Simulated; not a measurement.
# C_i (6-fold void) (+1) in a 128-atom cell of C (Fd-3m), part 2 of 2

How does the lattice of C (Fd-3m) respond to C_i (6-fold void) at charge +1, and which states lie at the filling edge? The model is a cell of 128 host atoms with 1 C put in.

Plane-wave PAW DFT, PBEsol; relaxation and single points of a defect supercell at fixed charge in a uniform background.

So far. Step 2 (Relaxing the atoms, PBEsol): Among the bonds that opened: C79–C72 1.54 to 2.18 Å; C79–C78 1.54 to 2.18 Å.

### Step 3. Single point

Level of this step: plane-wave PAW DFT, PBEsol; single point of a charged defect supercell on the structure relaxed with PBEsol.

Defect states can disperse in a cell of this size, so the energy is taken again at a 2×2×2 shifted mesh, on the relaxed structure. This run also reports how far each state near the gap is spread, and the spin density at the nuclei.

The sampling is now a 2×2×2 shifted mesh.

File qp1_M1.point/input.yaml:

```yaml
crystal:
  checkpoint: "../qp1_M1.relax.run"
  host: checkpoint
total_charge: 1
basis:
  ecutwfc: 420
  xc_grid: 2
hamiltonian:
  xc: pbesol
kpoints:
  mp_grid: { grid: [2, 2, 2], shift: [0.5, 0.5, 0.5] }
magnetization:
  spin_polarized: true
  initial_magnetization: 1
  spin_locking: { lock_magnetization: hard }
scf:
  occupations: { method: fermi_dirac, width: 0.01 }
  max_iter: 60
output:
  forces: true
  eigenvalues: true
  charged_corrections:
    epsilon: 5.87
    static_epsilon: 5.87
    defect_position: [0.53125, 0.15625, 0.65625]
  eigenstates: { localisation: true }
  populations: true
  efg: {}
  band_densities: [{ bands: [v1, v1] }, { bands: [c1, c1] }]
  write_density: true
  write_potential: true
  volumetric_format: npy
checkpoint:
  read: "../qp1_M1.relax.run"
  write: "../qp1_M1.point.run"
  compress: false
  write_wavefunctions: false
  write_every: 100000
```

Started as:

```bash
dft run input.yaml --threads 8 --pin off --max-ram 22609MiB --backend cpu --events-out ev --progress --plain --runs-dir out
```

Numbers of over 12 decimals in the logs are rounded to 6 here.

Output:

```text
[...]
crystal.checkpoint: the structure is that of <dir>, a `relax` run, at its step 14: its result, under pbesol at a charge of 1 e; 129 atoms read, 0 with a starting moment; crystal.structure_sha256 for this input is
[...]
Crystal: 129 atoms, lattice volume = 718.125 Å³
Basis set: ecut = 420 eV, 14163 PW (Γ), exchange–correlation on 144×144×144 points (8 copies of the dense FFT grid, shifted against one another)
Bands: 387, of which v1, the nominal top of the filled ones, is band 258 counted from 1 (257 counted from 0)
Symmetry: 1 space group operations
[...]
k-points: 4 of 8 (time reversal used)
[...]
Stability of the state it starts from, as read at its close in the collinear treatment: not read negative (Ritz values of 1 − χ₀K, real part plus size of imaginary part, from 0.98 to 1.7, by its mixing steps under no symmetry); [...]
Starting moments: Σ|m| = 1 μB on 129 of 129 sites; this step starts from the density that it was given
[...]
iter 1 solved again at ethr=5.77e-6 eV; its pass at ethr=3.10e-3 eV (dr2=2.97e-2 eV) is discarded
[...]
SCF iter   9: F=-31823.370701 eV  HF=-31823.370701 eV  |F-HF|=1.03e-9  |Δ(HF+E_count)|=  7.31e-10  Δρ=4.98e-7 (↑4.98e-7 ↓9.15e-8)  dr2=1.79e-9  dr2_m=4.79e-10  M=1.000 μB ∫|m|=1.080 μB  ethr=4.89e-12  ⟨swp⟩=6.4  Hψ=12278  notcnv=0
SCF 1 converged in 9 iterations: F = -31823.370701 eV  dr2 = 1.79e-9
[...]
SCF converged after 9 iterations
[...]
Magnetization: 1.0000 μB (258.0000 up, 257.0000 down)
Absolute magnetization: 1.0814 μB (∫|ρ↑−ρ↓|, with the PAW one-centre terms)
[...]
Per-site moments (μB) at R_I (Å): [(4.762194472019536e-5, 0.633730), (-4.873081179435071e-5, 0.633167), (0.000149896, 0.633167), [... 126 left out ...]
Free energy (F): -31823.370701 eV
[...]
Internal energy: -31823.370701 eV  (E = F + TS)
E sigma→0 (E₀):  -31823.370701 eV
Entropy (-TS):   -0.000000 eV (-0.000 meV/atom)
Fermi energy:    14.362791 (↑ 14.362791, ↓ 14.077232) eV
[...]
--- Forces (eV/Å), atoms counted from 1 ---
  atom   1  C      0.03396808     0.03198211     0.03300497
  atom   2  C     -0.04033162    -0.03755492    -0.03580139
  [... 37 atoms left out ...]
  atom  40  C     -0.02452611    -0.04671308    -0.02377838
  [... 5 atoms left out ...]
  atom  46  C     -0.03398966    -0.03361190    -0.04606053
  atom  47  C      0.04853757     0.02411363     0.01754599
  [... 22 atoms left out ...]
  atom  70  C     -0.01984115    -0.03683155    -0.03029881
  atom  71  C      0.02492665     0.06969011     0.02478095
  atom  72  C     -0.02680378     0.01141747    -0.19917446
  [... 4 atoms left out ...]
  atom  77  C      0.01723836     0.02666853     0.09380031
  atom  78  C     -0.10280813    -0.19108625     0.05178868
  atom  79  C     -0.17139942     0.09130682     0.13109681
  [... 49 atoms left out ...]
  atom 129  C      0.23227186     0.05307460    -0.03949862
  max |Σ_I F_I| component: 3.20e-5 eV/Å
--- PAW observables at the nuclei: V_zz in 10²¹ V/m², potentials from the cell's mean, atoms counted from 1 ---
  [... 78 lines on atoms farther from the defect left out ...]
  atom  40  C  V_zz =    +0.344460   η = 0.7154   by run symmetry: allowed
            electrostatic potential = -419.203431 V   contact ρ = 859.133302 e/Å³   contact ρ_s (e/Å³): all electrons +0.020650, valence +0.019755
  [... 10 lines on atoms farther from the defect left out ...]
  atom  46  C  V_zz =    -0.350642   η = 0.9087   by run symmetry: allowed
[...]
atom  47  C  V_zz =    +0.739218   η = 0.0392   by run symmetry: allowed
[...]
atom  70  C  V_zz =    -0.466158   η = 0.9724   by run symmetry: allowed
[...]
atom  71  C  V_zz =    -0.592429   η = 0.3810   by run symmetry: allowed
[...]
atom  72  C  V_zz =    -0.794682   η = 0.4309   by run symmetry: allowed
[...]
atom  77  C  V_zz =    +0.894748   η = 0.4096   by run symmetry: allowed
[...]
atom  78  C  V_zz =    -0.869364   η = 0.3706   by run symmetry: allowed
[...]
atom  79  C  V_zz =    +4.901359   η = 0.6539   by run symmetry: allowed
[...]
atom 129  C  V_zz =    +4.947451   η = 0.6468   by run symmetry: allowed
[...]
--- Charged-cell corrections in eV (Makov–Payne, q = +1.000 e, ε = 5.870) ---
[...]
E_corr1          = +0.395600  (monopole, q²α_M/2εL)
[...]
--- Band table (eV; the first three rows and the last of 8) ---
[...]
[... further k-points left out ...]
--- Löwdin populations: 129 sites ---
  site symbol       q [e]    m [muB]
     0      C      3.9819     0.0001
     1      C      3.9821    -0.0001
  [... 37 atoms left out ...]
    39      C      3.9862     0.0007
  [... 5 atoms left out ...]
    45      C      3.9862    -0.0000
    46      C      3.9978     0.0017
  [... 22 atoms left out ...]
    69      C      3.9900     0.0021
    70      C      3.9680     0.0288
    71      C      3.9682     0.0096
  [... 4 atoms left out ...]
    76      C      3.9620     0.0023
    77      C      3.9675     0.0086
    78      C      3.8476     0.3700
  [... 49 atoms left out ...]
   128      C      3.8465     0.3661
  spilling = 0.003329 (of n_electrons = 515.000000)
--- Band densities, each state counted as filled ---
  window                                       electrons  max residual (eV)  cut levels
  bands: [v1, v1]                    1.000000 + 1.000000             1.8e-4           0
  bands: [c1, c1]                    1.000000 + 1.000000             2.8e-4           0
```

Run time: 3.1 min. Hardware: 8 threads of Arm Neoverse V2, shared host; peak memory 9.3 GiB.

Under PBEsol at a 2×2×2 shifted mesh the largest force component on this structure is 0.23 eV/Å, so it isn't at rest in these settings.

States next to the filling edge at the first k-point, on the run's own zero (eigenstates.tsv). The participation number counts the atoms that a state is spread over, of 129; bands count from 0.

| spin | band | energy (eV) | occupation | participation | largest share on | share |
| --- | --- | --- | --- | --- | --- | --- |
| down | 251 | 12.169 | 1.00 | 115.8 | C48 | 0.01 |
| down | 252 | 12.304 | 1.00 | 121.6 | C123 | 0.01 |
| down | 253 | 12.386 | 1.00 | 125.1 | C60 | 0.01 |
| down | 254 | 12.852 | 1.00 | 122.7 | C28 | 0.01 |
| down | 255 | 13.315 | 1.00 | 122.6 | C20 | 0.01 |
| down | 256 | 13.399 | 1.00 | 125.8 | C124 | 0.01 |
| down | 257 | 14.797 | 0.00 | 6.9 | C129 | 0.26 |
| down | 258 | 15.196 | 0.00 | 7.0 | C79 | 0.26 |
| down | 259 | 17.967 | 0.00 | 109.1 | C129 | 0.02 |
| down | 260 | 18.007 | 0.00 | 114.4 | C80 | 0.02 |
| down | 261 | 18.182 | 0.00 | 121.5 | C85 | 0.01 |
| up | 252 | 12.292 | 1.00 | 120.9 | C123 | 0.01 |
| up | 253 | 12.379 | 1.00 | 124.7 | C60 | 0.01 |
| up | 254 | 12.835 | 1.00 | 121.2 | C129 | 0.01 |
| up | 255 | 13.287 | 1.00 | 116.6 | C79 | 0.03 |
| up | 256 | 13.389 | 1.00 | 125.6 | C124 | 0.01 |
| up | 257 | 14.035 | 1.00 | 7.9 | C129 | 0.25 |
| up | 258 | 14.526 | 0.00 | 7.3 | C79 | 0.25 |
| up | 259 | 17.940 | 0.00 | 91.2 | C129 | 0.03 |
| up | 260 | 17.984 | 0.00 | 109.7 | C80 | 0.02 |
| up | 261 | 18.175 | 0.00 | 121.4 | C85 | 0.01 |
| up | 262 | 18.201 | 0.00 | 119.6 | C47 | 0.01 |

Under PBEsol at the first k-point of a 2×2×2 shifted mesh, the highest filled state is spin up, spread over 8 of 129 atoms, and the lowest empty one, 0.49 eV above it, is spin up, spread over 7 of 129 atoms.

Valence electrons by atom (Löwdin), nearest atoms first, with the excess over far atoms of the same element, which can also hold differences between inequivalent host sites (the log counts sites from 0):

| atom | distance from the centre (Å) | electrons | excess |
| --- | --- | --- | --- |
| C129 | 0.92 | 3.846 | -0.135 |
| C72 | 1.47 | 3.968 | -0.013 |
| C78 | 1.51 | 3.967 | -0.014 |
| C77 | 1.53 | 3.962 | -0.019 |
| C70 | 1.55 | 3.990 | 0.009 |
| C71 | 1.56 | 3.968 | -0.013 |
| C79 | 2.06 | 3.848 | -0.134 |
| C46 | 2.28 | 3.986 | 0.005 |

The largest moments in the atoms' spheres: C79 0.13, C129 0.13, C71 0.02, C87 0.02, C41 0.02, C109 0.02 μB.

Contact couplings A = (2/3) μ0 ge μB gN μN ρs / (2S h), for each element's most abundant magnetic isotope:

| atom | isotope | distance from the centre (Å) | contact spin density (e/Å³) | A (MHz) |
| --- | --- | --- | --- | --- |
| C71 | 13C | 1.56 | 0.136 | 22.7 |
| C87 | 13C | 3.95 | 0.136 | 22.7 |
| C41 | 13C | 3.52 | 0.133 | 22.2 |
| C109 | 13C | 2.39 | 0.132 | 22.0 |
| C78 | 13C | 1.51 | 0.122 | 20.3 |
| C48 | 13C | 2.51 | 0.115 | 19.2 |
| C80 | 13C | 3.10 | 0.115 | 19.2 |
| C72 | 13C | 1.47 | 0.113 | 18.8 |
| C79 | 13C | 2.06 | 0.0833 | 13.9 |
| C129 | 13C | 0.92 | 0.0805 | 13.4 |

Spin density in the bc plane at fractional x = 0.531, through the centre, with atoms of C within 0.45 Å of it.

Ten even steps from '0' (0.00 e/Å³) to '9' (0.27 e/Å³), each cell a mean:
```
0000000000000000000000000000
0000000000000000000000000000
0000000000000000000000000000
0000011000000000000000000000
1000012000011000000000000001
2002212001001100000000000001
1002693001100000000000000000
0000385000000000000000000000
0000011000000000000000000000
0000000000000000000000000000
0000000001000000000000000000
0000000000000000000000000000
0000000000000000000000000000
0000000000000000000000000000
0000000000000000000000000000
0000000000000000000000000000
0000000000000000000000000000
0000000000000000000000000000
0000000000000000000000000000
0000000000000000000000000000
0000000000000000000000000000
0000000000000000000000000000
0000000000000000000000000000
0000000000000000000000000000
```
Columns run along b (10.1 Å), rows up along c (10.1 Å). Atoms in or near the plane, at fractional coordinates: C at (0.00, 0.00), C at (0.06, 0.06), C at (0.00, 0.25), C at (0.06, 0.31), C at (0.00, 0.50), C at (0.06, 0.56), C at (0.99, 0.75), C at (0.04, 0.80), C at (0.25, 0.01), C at (0.31, 0.06), C at (0.25, 0.25), C at (0.31, 0.31), C at (0.25, 0.49), C at (0.31, 0.54) and more.

Electrostatic potential energy in the bc plane at fractional x = 0.531, through the centre, with atoms of C within 0.45 Å of it. With pseudopotentials it is smooth inside the atoms' cores, unlike the true potential.

Ten even steps from '_' (-51 eV) to '@' (14 eV), each cell a mean:
```
__++%%@@@@%%--..++%%@@@@##::__==%%@@@@##::__++@@@@@@##::
++**%%@@@@@@%%####%%@@@@@@%%****@@@@@@@@%%****@@@@@@@@##
####%%@@@@@@@@%%++++%%@@@@@@##**##@@@@@@@@##**%%@@@@@@@@
++::++%%@@@@@@##--__::%%@@@@##::..**@@@@@@**..::##@@@@%%
**::::**%%%%%%##++::..++##****==__--####**##--__==##****
==****##++--++**####**##**::::++****##==..::******##--..
..**%%%%++____==%%%%@@@@%%==..--%%@@@@##::__++%%@@@@++__
++##@@@@%%--__--%%@@@@@@@@%%****%%@@@@@@%%****@@@@@@@@##
##**%%@@@@%%##**##@@@@@@@@@@##**##@@@@@@@@##**##@@@@@@@@
**..::##@@@@@@##++++%%@@@@@@**....**@@@@@@**..::**@@@@@@
##--__==%%######==::**%%****##==__--####**##--__--####**
--******##==..--******%%==__::******##==..--##****##==..
__++%%@@@@**..__++%%@@@@##::..++@@@@@@##::__++%%@@@@##..
++**@@@@@@@@**==**%%@@@@@@##**##@@@@@@@@##++**@@@@@@@@##
##**%%@@@@@@@@##**%%@@@@@@@@##**##@@@@@@@@##**##@@@@@@@@
**..::**@@@@@@**::::##@@@@@@**....**@@@@@@**....**@@@@@@
##--__--####**##--__--%%##**##==__--####**##--__--####**
--##****##==__--******%%==__::##****##==..::##****##++..
__++%%@@@@##::..++%%@@@@##::..++@@@@@@##::__++%%@@@@##::
++**@@@@@@@@##****@@@@@@@@%%****@@@@@@@@%%++**@@@@@@@@##
##**##@@@@@@@@##**##@@@@@@@@##**##@@@@@@@@##**##@@@@@@@@
**::::**@@@@@@**::..**@@@@@@**::..**@@@@@@**..::**@@@@@@
##--__--##**++**==..--####**##==__--####**##--__--######
--##****##++__::******%%++..::******##==..::##****##++..
```
Columns run along b (10.1 Å; values clipped at the 3rd and 97th percentile), rows up along c (10.1 Å). Atoms in or near the plane, at fractional coordinates: C at (0.00, 0.00), C at (0.06, 0.06), C at (0.00, 0.25), C at (0.06, 0.31), C at (0.00, 0.50), C at (0.06, 0.56), C at (0.99, 0.75), C at (0.04, 0.80), C at (0.25, 0.01), C at (0.31, 0.06), C at (0.25, 0.25), C at (0.31, 0.31), C at (0.25, 0.49), C at (0.31, 0.54) and more.

Valence density in the bc plane at fractional x = 0.531, through the centre, with atoms of C within 0.45 Å of it. It is the smooth field of the valence electrons, not physical close to the nuclei.

Values in e/Å³, 13 rows by 16 columns, each cell a mean:
```
1.5 0.7 0.4 0.9 1.5 0.8 0.4 1.0 1.6 0.7 0.4 1.1 1.6 0.7 0.4 1.1
1.4 0.8 0.2 0.4 1.2 1.5 0.6 0.4 1.3 1.2 0.4 0.5 1.4 1.1 0.4 0.6
1.6 1.5 1.1 1.1 1.4 1.8 1.6 1.3 1.6 1.7 1.5 1.3 1.6 1.7 1.4 1.3
1.6 0.8 1.4 2.0 1.6 0.7 0.6 1.2 1.7 0.9 0.7 1.4 1.6 0.8 0.8 1.5
1.4 0.8 0.4 1.1 1.4 0.6 0.2 0.4 1.4 1.0 0.3 0.5 1.4 0.9 0.3 0.6
1.5 1.6 1.1 0.9 1.3 1.3 1.0 1.0 1.5 1.6 1.2 0.9 1.5 1.6 1.1 0.9
1.6 1.0 1.0 1.6 1.6 1.0 1.0 1.5 1.6 0.9 1.0 1.5 1.6 1.0 1.0 1.6
1.5 0.8 0.3 0.7 1.6 0.7 0.2 0.6 1.4 0.7 0.2 0.6 1.5 0.8 0.2 0.6
1.4 1.5 0.8 0.7 1.4 1.5 0.8 0.7 1.4 1.5 0.9 0.7 1.4 1.5 0.8 0.7
1.6 1.3 1.3 1.6 1.7 1.3 1.3 1.6 1.6 1.2 1.2 1.6 1.6 1.2 1.3 1.6
1.5 0.7 0.3 0.8 1.6 0.7 0.3 0.8 1.5 0.7 0.3 0.8 1.5 0.7 0.3 0.8
1.3 1.4 0.6 0.6 1.4 1.4 0.6 0.5 1.4 1.4 0.6 0.5 1.4 1.4 0.6 0.5
1.6 1.5 1.4 1.5 1.7 1.5 1.4 1.5 1.6 1.5 1.4 1.5 1.6 1.5 1.4 1.4
```
Columns run along b (10.1 Å), rows up along c (10.1 Å). Atoms in or near the plane, at fractional coordinates: C at (0.00, 0.00), C at (0.06, 0.06), C at (0.00, 0.25), C at (0.06, 0.31), C at (0.00, 0.50), C at (0.06, 0.56), C at (0.99, 0.75), C at (0.04, 0.80), C at (0.25, 0.01), C at (0.31, 0.06), C at (0.25, 0.25), C at (0.31, 0.31), C at (0.25, 0.49), C at (0.31, 0.54) and more.

### Step 4. Summary of results

```json
{
 "charge": "+1",
 "total moment": "1.00 μB, locked in the input",
 "energy gained in the first finished relaxation of this state as set up": "13.80 eV, from the start as set up",
 "largest displacement from the places given at the start": "0.92 Å",
 "neighbours of C129": "C 1.29, C 1.40, C 1.40, C 2.17, C 2.18, C 2.18, C 2.19, C 2.21, C 2.21 Å",
 "correction by place-levels, image charge and alignment (PBEsol)": "0.46 eV",
 "highest filled state at the first k-point": "spin up, spread over 8 of 129 atoms",
 "lowest empty state at the first k-point": "0.49 eV above it, spin up, spread over 7 of 129 atoms"
}
```

At charge +1 the cell relaxes by 13.80 eV from its start (a figure that depends in part on that start) in its first finished relaxation; after the last one (PBEsol) atoms stand up to 0.92 Å from the places given at the start; at the first k-point the highest filled state is spread over 8 of 129 atoms and the lowest empty one lies 0.49 eV above it. place-levels (PBEsol) holds charge +1 at 1 μB, and puts (+2/+1) at 0.00 eV (with band filling) and (+1/0) at 0.85 eV above the valence top, with a gap of 4.02 eV. The energy fell by 13.798 eV from the randomly displaced start; against the sites as typed, C129 ends farthest off, by 0.92 Å, once the mean shift is taken out. C129 ends 0.92 Å from where it was put, so the defect's name tells the start alone. Against a neutral run at the same places, place-levels reads the difference in charge as narrow (0.86 Å where it is widest against the cell, wide from 1.42 Å); the carrier so read can be that of either run. Limits: PBEsol makes the gap too small and tends to spread out bound carriers; force components of up to 0.23 eV/Å remain in a run at the final settings.

[Logs are printed without paths, hosts, clocks, repeated set-up lines and the standing remarks that a program may print on its own settings, such as how far it seeks lower states.]

[Hosts, paths, dates, database ids (printed as entryN), source tags and the programs' standing remarks are cut or masked in the printed files.]

[A defect's name tells the site on which it was built; relaxed atoms can leave that site.]

[For some hosts the program warned that the k-mesh of the response run may be too coarse for force constants and the static dielectric constant; such warnings are not shown here.]
